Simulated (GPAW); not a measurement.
Entries from a set of simulations; values are calculated unless marked as measured.

## How the form of the self-energy moves the gap of PbI2 (P-3m1)

It takes space group P-3m1 (No. 164, trigonal). Conventional cell: a = 4.555 Å, b = 4.555 Å, c = 6.977 Å, α = 90.00°, β = 90.00°, γ = 120.00°. Nearest to Pb lie 6 I at 3.21 Å. I has 3 Pb at 3.21 Å nearest. Farther neighbours and most contacts between anions are not listed.

```
Pb I
1.0
     4.55500    0.00000    0.00000
    -2.27750    3.94475    0.00000
     0.00000    0.00000    6.97700
Pb I
1 2
Direct
  0.00000 0.00000 0.00000
  0.33333 0.66667 0.26500
  0.66667 0.33333 0.73500
```

```
method                                  : DFT, PBE, plane waves, PAW (and 3 further levels or steps)
program                                 : GPAW 26.7.0
settings of one run                     : cutoff 450 eV, GPAW PAW setups 1.2.1 data release, 3×3×4 k-mesh, nbands 815
cost                                    : 6 runs, 55 min in all on 4 MPI ranks of Arm Neoverse V1, shared host (the runs of this entry)
notes                                   : The cell and positions come from the Crystallography Open Database and are kept as given unless a step says otherwise. Limits: no spin-orbit coupling. Bands and cutoff are finite, so the gap is not at the basis limit. The miss can reach some tenths of an eV and take either sign; the mesh is an error of its own. The program warns of a poor linear fit in the extrapolation of some level, so the extrapolated values are rough. The 3×3×4 mesh is coarse for this cell, which bears on the long-range parts of exchange and screening.
G0W0, Godby-Needs plasmon pole          : 3.085 eV
one-shot HSE06                          : 2.836 eV
G0W0, extrapolated in the cutoff        : 3.187 eV
one-shot PBE0                           : 3.567 eV
G0W0, full frequency, Hilbert transform : 3.091 eV
known limits                            : not at the basis limit; no spin-orbit coupling; coarse k mesh
```

One-shot HSE06: −0.249 eV against G0W0, Godby-Needs plasmon pole. G0W0, extrapolated in the cutoff: +0.102 eV against G0W0, Godby-Needs plasmon pole, at other bands or cutoff, so not like for like.

[Paths, hosts, dates, memory and timing lines, banners, echoed tables and standing remarks are left out of the program output.]

[Logs are printed without paths, hosts, clocks, repeated set-up lines and the standing remarks that a program may print on its own settings, such as how far it seeks lower states.]

[Runs of the session that timed out or met a known fault of the program may be left out.]

[Hosts, paths, dates, database ids (printed as entryN), source tags and the programs' standing remarks are cut or masked in the printed files.]
